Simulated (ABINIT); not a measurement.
# Quasiparticle gap of CsSnBr3 (Pm-3m) in ABINIT, part 2 of 3

Wanted: ground state, empty states, screening and self-energy for CsSnBr3 (Pm-3m).

ABINIT 10.8.3; PBE and many-body steps on it, plane waves. Known limits of the many-body steps: not at the basis limit; screening runs away on this mesh; no spin-orbit coupling; coarse k mesh.

So far. Step 2 (Ground state): The gap is direct, at (0.500, 0.500, 0.500).

## Step 3: Bands along the symmetry lines

Level of this step: DFT, PBE, plane waves, norm-conserving pseudopotentials (ABINIT).

The cheap functional maps the bands first; the places of the edges decide which points the dearer methods must see.

Input file run.abi:

```
acell 3*1.0 Angstrom
rprim 
  5.839005610000 0.000000000000 0.000000000000
  0.000000000000 5.839005610000 0.000000000000
  0.000000000000 0.000000000000 5.839005610000
ntypat 3
znucl 55 50 35
natom 5
typat 1 2 3 3 3
xred 
  0.000000000000 0.000000000000 0.000000000000
  0.500000000000 0.500000000000 0.500000000000
  0.500000000000 0.000000000000 0.500000000000
  0.500000000000 0.500000000000 0.000000000000
  0.000000000000 0.500000000000 0.500000000000
pp_dirpath "pseudos"
pseudos "Cs.upf, Sn.upf, Br.upf"
ecut 38
iscf -2
irdden 1
kptopt 0
nkpt 50
kpt 
  0.00000000 0.00000000 0.00000000
  0.00000000 0.06250000 0.00000000
  0.00000000 0.12500000 0.00000000
  0.00000000 0.18750000 0.00000000
  0.00000000 0.25000000 0.00000000
  0.00000000 0.31250000 0.00000000
  0.00000000 0.37500000 0.00000000
  0.00000000 0.43750000 0.00000000
  0.00000000 0.50000000 0.00000000
  0.06250000 0.50000000 0.00000000
  0.12500000 0.50000000 0.00000000
  0.18750000 0.50000000 0.00000000
  0.25000000 0.50000000 0.00000000
  0.31250000 0.50000000 0.00000000
  0.37500000 0.50000000 0.00000000
  0.43750000 0.50000000 0.00000000
  0.50000000 0.50000000 0.00000000
  0.43750000 0.43750000 0.00000000
  0.37500000 0.37500000 0.00000000
  0.31250000 0.31250000 0.00000000
  0.25000000 0.25000000 0.00000000
  0.18750000 0.18750000 0.00000000
  0.12500000 0.12500000 0.00000000
  0.06250000 0.06250000 0.00000000
  0.00000000 0.00000000 0.00000000
  0.06250000 0.06250000 0.06250000
  0.12500000 0.12500000 0.12500000
  0.18750000 0.18750000 0.18750000
  0.25000000 0.25000000 0.25000000
  0.31250000 0.31250000 0.31250000
  0.37500000 0.37500000 0.37500000
  0.43750000 0.43750000 0.43750000
  0.50000000 0.50000000 0.50000000
  0.43750000 0.50000000 0.43750000
  0.37500000 0.50000000 0.37500000
  0.31250000 0.50000000 0.31250000
  0.25000000 0.50000000 0.25000000
  0.18750000 0.50000000 0.18750000
  0.12500000 0.50000000 0.12500000
  0.06250000 0.50000000 0.06250000
  0.00000000 0.50000000 0.00000000
  0.50000000 0.50000000 0.50000000
  0.50000000 0.50000000 0.43750000
  0.50000000 0.50000000 0.37500000
  0.50000000 0.50000000 0.31250000
  0.50000000 0.50000000 0.25000000
  0.50000000 0.50000000 0.18750000
  0.50000000 0.50000000 0.12500000
  0.50000000 0.50000000 0.06250000
  0.50000000 0.50000000 0.00000000
istwfk *1
nband 48
nbdbuf 2
tolwfr 1e-08
nstep 40
prtwf 0
prtvol 0
indata_prefix "in"
outdata_prefix "out"
tmpdata_prefix "tmp"
```

Command:

```
$ OMP_NUM_THREADS=1 mpirun -n 8 abinit run.abi > log
```

Numbers of over 12 decimals in the logs are rounded to 6 here.

Output:

```text
.Version 10.8.3 of ABINIT. v10.8.2 released Aug 2026.

 Symmetries : space group Pm -3 m (#221); Bravais cP (primitive cubic)
[... echo of the input left out ...]
== DATASET  1 ==================================================================
-   mpi_nproc: 8, omp_nthreads: 1 (-1 if OMP is not activated)

--- !DatasetInfo
iteration_state: {dtset: 1, }
dimensions: {natom: 5, nkpt: 50, mband: 48, nsppol: 1, nspinor: 1, nspden: 1, mpw: 15155, }
cutoff_energies: {ecut:  38.0, pawecutdg:  -1.0, }
electrons: {nelect:   8.20000000E+01, charge:   0.00000000E+00, occopt:   1.00000000E+00, tsmear:   1.00000000E-02, }

 Real(R)+Recip(G) space primitive vectors, cartesian coordinates (Bohr,Bohr^-1):
 R(1)= 11.0341215  0.0000000  0.0000000  G(1)=  0.0906280  0.0000000  0.0000000
 R(2)=  0.0000000 11.0341215  0.0000000  G(2)=  0.0000000  0.0906280  0.0000000
 R(3)=  0.0000000  0.0000000 11.0341215  G(3)=  0.0000000  0.0000000  0.0906280
 Unit cell volume ucvol=  1.3434245E+03 bohr^3
 Angles (23,13,12)=  9.00000000E+01  9.00000000E+01  9.00000000E+01 degrees

 getcut: wavevector=  0.0000  0.0000  0.0000  ngfft=  64  64  64
         ecut(hartree)=     38.000   => boxcut(ratio)=   2.09019

--- Pseudopotential description ------------------------------------------------
- Cs Generated using ONCVPSP code by D. R. Hamann
- 55.00000   9.00000  171031                  znucl, zion, pspdat
12 -101130 3 -1 2414                          pspcod,pspxc,lmax,lloc,mmax
     nproj     2     2     2     2
  pspatm : epsatm=   22.81663564
         --- l  ekb(1:nproj) -->
             0    6.176104    0.756334
             1    6.263084    0.786397
             2    3.737592    0.906929
[...]
pspatm: atomic psp has been read  and splines computed

- Sn Generated using ONCVPSP code by D. R. Hamann
- 50.00000  22.00000  171031                  znucl, zion, pspdat
12 -101130 2 -1 1628                          pspcod,pspxc,lmax,lloc,mmax
     nproj     2     2     2     0
  pspatm : epsatm=   27.31087254
         --- l  ekb(1:nproj) -->
[...]
pspatm: atomic psp has been read  and splines computed

- Br Generated using ONCVPSP code by D. R. Hamann
- 35.00000  17.00000  171031                  znucl, zion, pspdat
12 -101130 2 -1 1098                          pspcod,pspxc,lmax,lloc,mmax
     nproj     2     2     2     0
  pspatm : epsatm=   32.00824270
         --- l  ekb(1:nproj) -->
[...]
pspatm: atomic psp has been read  and splines computed

--------------------------------------------------------------------------------

================================================================================
 prteigrs : about to open file out_EIG
 Non-SCF case, kpt    1 (  0.00000  0.00000  0.00000), residuals and eigenvalues=
  5.31E-09  1.81E-09  2.85E-09  4.48E-09  3.45E-09  3.71E-09  4.49E-09  2.70E-09
[...]
Non-SCF case, kpt   49 (  0.50000  0.50000  0.06250), residuals and eigenvalues=
[...]
Non-SCF case, kpt   50 (  0.50000  0.50000  0.00000), residuals and eigenvalues=
[...]
-1.2832E-02 -1.1077E-02 -1.1077E-02  1.6119E-02  7.2390E-02  1.4586E-01
  1.4586E-01  2.5261E-01  2.7007E-01  2.8605E-01  2.8994E-01  3.0365E-01

--- !ResultsGS
iteration_state: {dtset: 1, }
comment   : Summary of ground state results
lattice_vectors:
- [ 11.0341215,   0.0000000,   0.0000000, ]
- [  0.0000000,  11.0341215,   0.0000000, ]
- [  0.0000000,   0.0000000,  11.0341215, ]
lattice_lengths: [  11.03412,   11.03412,   11.03412, ]
lattice_angles: [ 90.000,  90.000,  90.000, ] # degrees, (23, 13, 12)
lattice_volume:   1.3434245E+03
convergence: {deltae:  0.000E+00, res2:  0.000E+00, residm:  9.994E-09, diffor:  0.000E+00, }
etotal    :  -6.51293809E+02
entropy   :   0.00000000E+00
fermie    :   1.08042186E-01
cartesian_stress_tensor: null
pressure_GPa: null
xred      :
- [  0.0000E+00,   0.0000E+00,   0.0000E+00, Cs]
- [  5.0000E-01,   5.0000E-01,   5.0000E-01, Sn]
- [  5.0000E-01,   0.0000E+00,   5.0000E-01, Br]
- [  5.0000E-01,   5.0000E-01,   0.0000E+00, Br]
- [  0.0000E+00,   5.0000E-01,   5.0000E-01, Br]
cartesian_forces: null
force_length_stats: {min: null, max: null, mean: null, }

 Integrated electronic density in atomic spheres:
 ------------------------------------------------
 Atom  Sphere_radius  Integrated_density
[...]
================================================================================

 ----iterations are completed or convergence reached----

 Mean square residual over all n,k,spin=   60.891E-10; max=  99.936E-10
 reduced coordinates (array xred) for    5 atoms
[...]
0.500000000000      0.500000000000      0.000000000000
       0.000000000000      0.500000000000      0.500000000000

 cartesian coordinates (angstrom) at end:
    1      0.000000     0.000000     0.000000
    2      2.919503     2.919503     2.919503
    3      2.919503     0.000000     2.919503
    4      2.919503     2.919503     0.000000
    5      0.000000     2.919503     2.919503
 length scales=  1.889726125908  1.889726125908  1.889726125908 bohr
              =  1.000000000000  1.000000000000  1.000000000000 angstroms
 prteigrs : about to open file out_EIG
 Eigenvalues (hartree) for nkpt=  50  k points:
 kpt#   1, nband= 48, wtk=  1.00000, kpt=  0.0000  0.0000  0.0000 (reduced coord)
[...]
kpt#   2, nband= 48, wtk=  1.00000, kpt=  0.0000  0.0625  0.0000 (reduced coord)
[...]
kpt#   3, nband= 48, wtk=  1.00000, kpt=  0.0000  0.1250  0.0000 (reduced coord)
[...]
kpt#  49, nband= 48, wtk=  1.00000, kpt=  0.5000  0.5000  0.0625 (reduced coord)
[...]
kpt#  50, nband= 48, wtk=  1.00000, kpt=  0.5000  0.5000  0.0000 (reduced coord)
[...]
-0.07484   -0.03716   -0.01306   -0.01283   -0.01283   -0.01108   -0.01108    0.01612
   0.07239    0.14586    0.14586    0.25261    0.27007    0.28605    0.28994    0.30365

== END DATASET(S) ==============================================================
================================================================================

 -outvars: echo values of variables after computation  --------
            nband          48
             nkpt          50
          spgroup         221
 [... the other variables as echoed above ...]

 Calculation completed.
```

Wall time 4.3 min (8 MPI ranks of Intel Xeon Platinum 8259CL at 2.50GHz (Skylake/Cascade Lake), shared host); peak memory 1.4 GiB; 34 min of CPU time.

Numbers from this step:

```yaml
gap: 0.5029 eV
k_of_the_valence_top: 0.5, 0.5, 0.5
k_of_the_conduction_bottom: 0.5, 0.5, 0.5
least_direct_gap: 0.5029 eV
```

The gap is 0.503 eV, as in the run before at this level.

Electronic bands along the path, in eV, zero at the top of the highest filled band:

```tsv
point	band 38	band 39	band 40	band 41	band 42	band 43	band 44	band 45
Γ	-2.99	-2.86	-2.86	-2.86	2.26	3.30	3.30	3.95
halfway	-3.05	-2.92	-2.92	-2.75	2.83	3.22	3.69	3.76
X	-3.12	-2.97	-2.97	-1.99	1.49	3.69	4.33	4.34
halfway	-3.10	-3.03	-2.72	-1.72	1.26	2.80	4.08	4.15
M	-3.24	-3.24	-2.50	-0.97	1.03	1.03	3.93	4.41
halfway	-3.03	-2.98	-2.75	-2.56	2.85	2.97	3.43	4.02
Γ	-2.99	-2.86	-2.86	-2.86	2.26	3.30	3.30	3.95
halfway	-2.77	-2.77	-2.75	-2.43	2.61	2.61	2.88	3.72
R	-2.49	-2.49	-2.49	0.00	0.50	0.50	0.50	3.75
halfway	-2.84	-2.78	-2.67	-1.53	1.02	2.43	2.70	4.06
X	-3.12	-2.97	-2.97	-1.99	1.49	3.69	4.33	4.34
jump to R	-2.49	-2.49	-2.49	0.00	0.50	0.50	0.50	3.75
halfway	-2.77	-2.77	-2.50	-0.79	0.77	0.77	2.40	4.19
M	-3.24	-3.24	-2.50	-0.97	1.03	1.03	3.93	4.41
```

## Step 4: Empty states on the mesh, 2×2×2 mesh, 311 bands

The sums over transitions need many empty states on a uniform mesh; this step solves for them.

Input file run.abi:

```
acell 3*1.0 Angstrom
rprim 
  5.839005610000 0.000000000000 0.000000000000
  0.000000000000 5.839005610000 0.000000000000
  0.000000000000 0.000000000000 5.839005610000
ntypat 3
znucl 55 50 35
natom 5
typat 1 2 3 3 3
xred 
  0.000000000000 0.000000000000 0.000000000000
  0.500000000000 0.500000000000 0.500000000000
  0.500000000000 0.000000000000 0.500000000000
  0.500000000000 0.500000000000 0.000000000000
  0.000000000000 0.500000000000 0.500000000000
pp_dirpath "pseudos"
pseudos "Cs.upf, Sn.upf, Br.upf"
ecut 38
ngkpt 2 2 2
nshiftk 1
shiftk 0 0 0
kptopt 1
chksymbreak 0
iscf -2
irdden 1
istwfk *1
nband 311
nbdbuf 28
tolwfr 1e-09
nstep 60
prtvol 0
indata_prefix "in"
outdata_prefix "out"
tmpdata_prefix "tmp"
```

Output:

```text
.Version 10.8.3 of ABINIT. v10.8.2 released Aug 2026.

 Symmetries : space group Pm -3 m (#221); Bravais cP (primitive cubic)
[... echo of the input left out ...]
== DATASET  1 ==================================================================
-   mpi_nproc: 8, omp_nthreads: 1 (-1 if OMP is not activated)
-    --> not optimal distribution: autoparal keyword recommended in input file <--

--- !DatasetInfo
iteration_state: {dtset: 1, }
dimensions: {natom: 5, nkpt: 4, mband: 311, nsppol: 1, nspinor: 1, nspden: 1, mpw: 15155, }
cutoff_energies: {ecut:  38.0, pawecutdg:  -1.0, }
electrons: {nelect:   8.20000000E+01, charge:   0.00000000E+00, occopt:   1.00000000E+00, tsmear:   1.00000000E-02, }

 Real(R)+Recip(G) space primitive vectors, cartesian coordinates (Bohr,Bohr^-1):
 R(1)= 11.0341215  0.0000000  0.0000000  G(1)=  0.0906280  0.0000000  0.0000000
 R(2)=  0.0000000 11.0341215  0.0000000  G(2)=  0.0000000  0.0906280  0.0000000
 R(3)=  0.0000000  0.0000000 11.0341215  G(3)=  0.0000000  0.0000000  0.0906280
 Unit cell volume ucvol=  1.3434245E+03 bohr^3
 Angles (23,13,12)=  9.00000000E+01  9.00000000E+01  9.00000000E+01 degrees

 getcut: wavevector=  0.0000  0.0000  0.0000  ngfft=  64  64  64
         ecut(hartree)=     38.000   => boxcut(ratio)=   2.09019

--- Pseudopotential description ------------------------------------------------
- Cs Generated using ONCVPSP code by D. R. Hamann
- 55.00000   9.00000  171031                  znucl, zion, pspdat
12 -101130 3 -1 2414                          pspcod,pspxc,lmax,lloc,mmax
     nproj     2     2     2     2
  pspatm : epsatm=   22.81663564
         --- l  ekb(1:nproj) -->
             0    6.176104    0.756334
             1    6.263084    0.786397
             2    3.737592    0.906929
[...]
pspatm: atomic psp has been read  and splines computed

- Sn Generated using ONCVPSP code by D. R. Hamann
- 50.00000  22.00000  171031                  znucl, zion, pspdat
12 -101130 2 -1 1628                          pspcod,pspxc,lmax,lloc,mmax
     nproj     2     2     2     0
  pspatm : epsatm=   27.31087254
         --- l  ekb(1:nproj) -->
[...]
pspatm: atomic psp has been read  and splines computed

- Br Generated using ONCVPSP code by D. R. Hamann
- 35.00000  17.00000  171031                  znucl, zion, pspdat
12 -101130 2 -1 1098                          pspcod,pspxc,lmax,lloc,mmax
     nproj     2     2     2     0
  pspatm : epsatm=   32.00824270
         --- l  ekb(1:nproj) -->
[...]
pspatm: atomic psp has been read  and splines computed

--------------------------------------------------------------------------------

================================================================================
 prteigrs : about to open file out_EIG
 Non-SCF case, kpt    1 (  0.00000  0.00000  0.00000), residuals and eigenvalues=
[...]
7.56E-11  6.52E-11  8.14E-11  3.01E-10  3.59E-10  4.15E-10  2.07E-10  1.85E-10
[...]
3.93E-04  8.61E-04  4.93E-04  1.69E-03  2.04E-03  3.47E-04  8.82E-04
 -4.6808E+00 -3.0553E+00 -3.0553E+00 -3.0553E+00 -2.1458E+00 -2.1458E+00
 -2.1458E+00 -2.1442E+00 -2.1442E+00 -2.1442E+00 -2.1442E+00 -2.1442E+00
 -2.1442E+00 -2.1397E+00 -2.1397E+00 -2.1397E+00 -2.1397E+00 -2.1397E+00
[...]
2.4756E+00  2.4781E+00  2.4782E+00  2.4873E+00  2.4874E+00  2.4875E+00
  2.5063E+00  2.5307E+00  2.5318E+00  2.5363E+00  2.5367E+00  2.5382E+00
  2.5414E+00  2.5427E+00  2.5480E+00  2.5642E+00  2.5723E+00
 prteigrs : prtvol=0 or 1, do not print more k-points.

--- !ResultsGS
iteration_state: {dtset: 1, }
comment   : Summary of ground state results
lattice_vectors:
- [ 11.0341215,   0.0000000,   0.0000000, ]
- [  0.0000000,  11.0341215,   0.0000000, ]
- [  0.0000000,   0.0000000,  11.0341215, ]
lattice_lengths: [  11.03412,   11.03412,   11.03412, ]
lattice_angles: [ 90.000,  90.000,  90.000, ] # degrees, (23, 13, 12)
lattice_volume:   1.3434245E+03
convergence: {deltae:  0.000E+00, res2:  0.000E+00, residm:  9.970E-10, diffor:  0.000E+00, }
etotal    :  -6.51293809E+02
entropy   :   0.00000000E+00
fermie    :   1.08042186E-01
cartesian_stress_tensor: null
pressure_GPa: null
xred      :
- [  0.0000E+00,   0.0000E+00,   0.0000E+00, Cs]
- [  5.0000E-01,   5.0000E-01,   5.0000E-01, Sn]
- [  5.0000E-01,   0.0000E+00,   5.0000E-01, Br]
- [  5.0000E-01,   5.0000E-01,   0.0000E+00, Br]
- [  0.0000E+00,   5.0000E-01,   5.0000E-01, Br]
cartesian_forces: null
force_length_stats: {min: null, max: null, mean: null, }

 Integrated electronic density in atomic spheres:
 ------------------------------------------------
 Atom  Sphere_radius  Integrated_density
[...]
================================================================================

 ----iterations are completed or convergence reached----

 Mean square residual over all n,k,spin=   47.633E-11; max=  99.705E-11
 reduced coordinates (array xred) for    5 atoms
[...]
0.500000000000      0.500000000000      0.000000000000
       0.000000000000      0.500000000000      0.500000000000

 cartesian coordinates (angstrom) at end:
    1      0.000000     0.000000     0.000000
    2      2.919503     2.919503     2.919503
    3      2.919503     0.000000     2.919503
    4      2.919503     2.919503     0.000000
    5      0.000000     2.919503     2.919503
 length scales=  1.889726125908  1.889726125908  1.889726125908 bohr
              =  1.000000000000  1.000000000000  1.000000000000 angstroms
 prteigrs : about to open file out_EIG
 Eigenvalues (hartree) for nkpt=   4  k points:
 kpt#   1, nband=311, wtk=  0.12500, kpt=  0.0000  0.0000  0.0000 (reduced coord)
[...]
2.40809    2.40809    2.40809    2.40923    2.47557    2.47559    2.47561    2.47814
   2.47821    2.48733    2.48740    2.48753    2.50629    2.53066    2.53183    2.53632
   2.53666    2.53824    2.54141    2.54274    2.54802    2.56420    2.57227
 prteigrs : prtvol=0 or 1, do not print more k-points.

== END DATASET(S) ==============================================================
================================================================================

 -outvars: echo values of variables after computation  --------
            nband         311
             nkpt           4
          spgroup         221
 [... the other variables as echoed above ...]

 Calculation completed.
```

Elapsed: 8.5 min, on 8 MPI ranks; peak memory 1.1 GiB.

Numbers from this step:

```yaml
gap: 0.5029 eV
k_of_the_valence_top: 0.5, 0.5, 0.5
k_of_the_conduction_bottom: 0.5, 0.5, 0.5
least_direct_gap: 0.5029 eV
k_points_computed: 4
lowest_point_of_the_top_converged_band_above_the_valence_top: 57.9197 eV
```

On this mesh the gap is 0.503 eV.

## Step 5: Screening, 2×2×2 mesh, 283 bands, screening to 130.6 eV

The RPA dielectric matrix is built and inverted for each q.

This step: RPA screening on PBE, plane waves, norm-conserving pseudopotentials.

run.abi: that of step 4 with these lines changed.

```diff
@@ -23,10 +23,11 @@
 chksymbreak 0
-iscf -2
-irdden 1
 istwfk *1
-nband 311
-nbdbuf 28
-tolwfr 1e-09
-nstep 60
-prtvol 0
+occopt 1
+irdwfk 1
+optdriver 3
+nband 283
+ecuteps 4.8
+inclvkb 2
+awtr 1
+symchi 1
 indata_prefix "in"
```

Output:

```text
.Version 10.8.3 of ABINIT. v10.8.2 released Aug 2026.

 Symmetries : space group Pm -3 m (#221); Bravais cP (primitive cubic)
[... echo of the input left out ...]
== DATASET  1 ==================================================================
-   mpi_nproc: 8, omp_nthreads: 1 (-1 if OMP is not activated)

--- !DatasetInfo
iteration_state: {dtset: 1, }
dimensions: {natom: 5, nkpt: 4, mband: 283, nsppol: 1, nspinor: 1, nspden: 1, mpw: 15155, }
cutoff_energies: {ecut:  38.0, pawecutdg:  -1.0, }
electrons: {nelect:   8.20000000E+01, charge:   0.00000000E+00, occopt:   1.00000000E+00, tsmear:   1.00000000E-02, }

 SCREENING: Calculation of the susceptibility and dielectric matrices

 Based on a program developped by R.W. Godby, V. Olevano, G. Onida, and L. Reining.
 Incorporated in ABINIT by V. Olevano, G.-M. Rignanese, and M. Torrent.
.Using double precision arithmetic ; gwpc =  8

[... cell and pseudopotentials left out ...]
--------------------------------------------------------------------------------

 ==== K-mesh for the wavefunctions ====
 Number of points in the irreducible wedge :     4
[... list of points left out ...]
 Together with 48 symmetry operations and time-reversal symmetry
 yields     8 points in the full Brillouin Zone.

 ==== Q-mesh for the screening function ====
 Number of points in the irreducible wedge :     4
[... list of points left out ...]
 Together with 48 symmetry operations and time-reversal symmetry
 yields     8 points in the full Brillouin Zone.

 setmesh: FFT mesh size selected  =    45x   45x   45
          total number of points  =        91125

 vcoul_init : cutoff-mode = AUXILIARY_FUNCTION
 q-points for optical limit:   1
     1)      0.000010    0.000020    0.000030

- screening: taking advantage of time-reversal symmetry
- Maximum band index for partially occupied states nbvw = 41
- Remaining bands to be divided among processors   nbcw = 242
- Number of bands treated by each node ~30

 Number of electrons calculated from density =   82.0000; Expected =   82.0000
 average of density, n =  0.061038
 r_s =    1.5756
 omega_plasma =   23.8317 [eV]

 calculating chi0 at frequencies [eV] :
  1    0.000000E+00    0.000000E+00
  2    0.000000E+00    2.383175E+01

--------------------------------------------------------------------------------
  q-point number  1        q = ( 0.000000, 0.000000, 0.000000) [r.l.u.]
--------------------------------------------------------------------------------
[... chi0 elements left out ...]
 For q-point:  0.000010 0.000020 0.000030
  dielectric constant = 110.0208
  dielectric constant without local fields = 137.9043

  Average fulfillment of the sum rule on Im[epsilon] for q-point    1 :     56.14  [%]
[... wings left out ...]
  q-point number  2        q = ( 0.500000, 0.000000, 0.000000) [r.l.u.]
--------------------------------------------------------------------------------
[... chi0 elements left out ...]
  Average fulfillment of the sum rule on Im[epsilon] for q-point    2 :     60.00  [%]

 [... 2 further q-points ...]
```

Run time: 3.3 min. Hardware: 8 MPI ranks; peak memory 5.9 GiB.

Numbers from this step:

```yaml
eps_infinity_with_local_fields_on_this_mesh_along_the_program_s_q_direction: 110.0
the_same_without_local_fields: 137.9
plasma_frequency: 23.83 eV
plane_waves_in_the_screening_matrix: 691
```

Local fields lower ε∞ by 20 %. The value itself is an artefact of the mesh, where one narrow direct gap carries too much weight.

[end of part 2 of 3]

[Paths, hosts, dates, memory and timing lines, banners, echoed tables and standing remarks are left out of the program output.]

[Logs are printed without paths, hosts, clocks, repeated set-up lines and the standing remarks that a program may print on its own settings, such as how far it seeks lower states.]

[Runs of the session that timed out or met a known fault of the program may be left out.]

[Hosts, paths, dates, database ids (printed as entryN), source tags and the programs' standing remarks are cut or masked in the printed files.]

[G0W0 gaps are taken among the corrected bands and points alone; a level outside them can change the order at an edge.]

[Where the unnamed code stands beside ABINIT at settings called matched, ABINIT's density can come from a denser mesh and the files from another edition; pairs whose starting gaps differed by over 0.03 eV were left out, so agreement reads better than it is.]
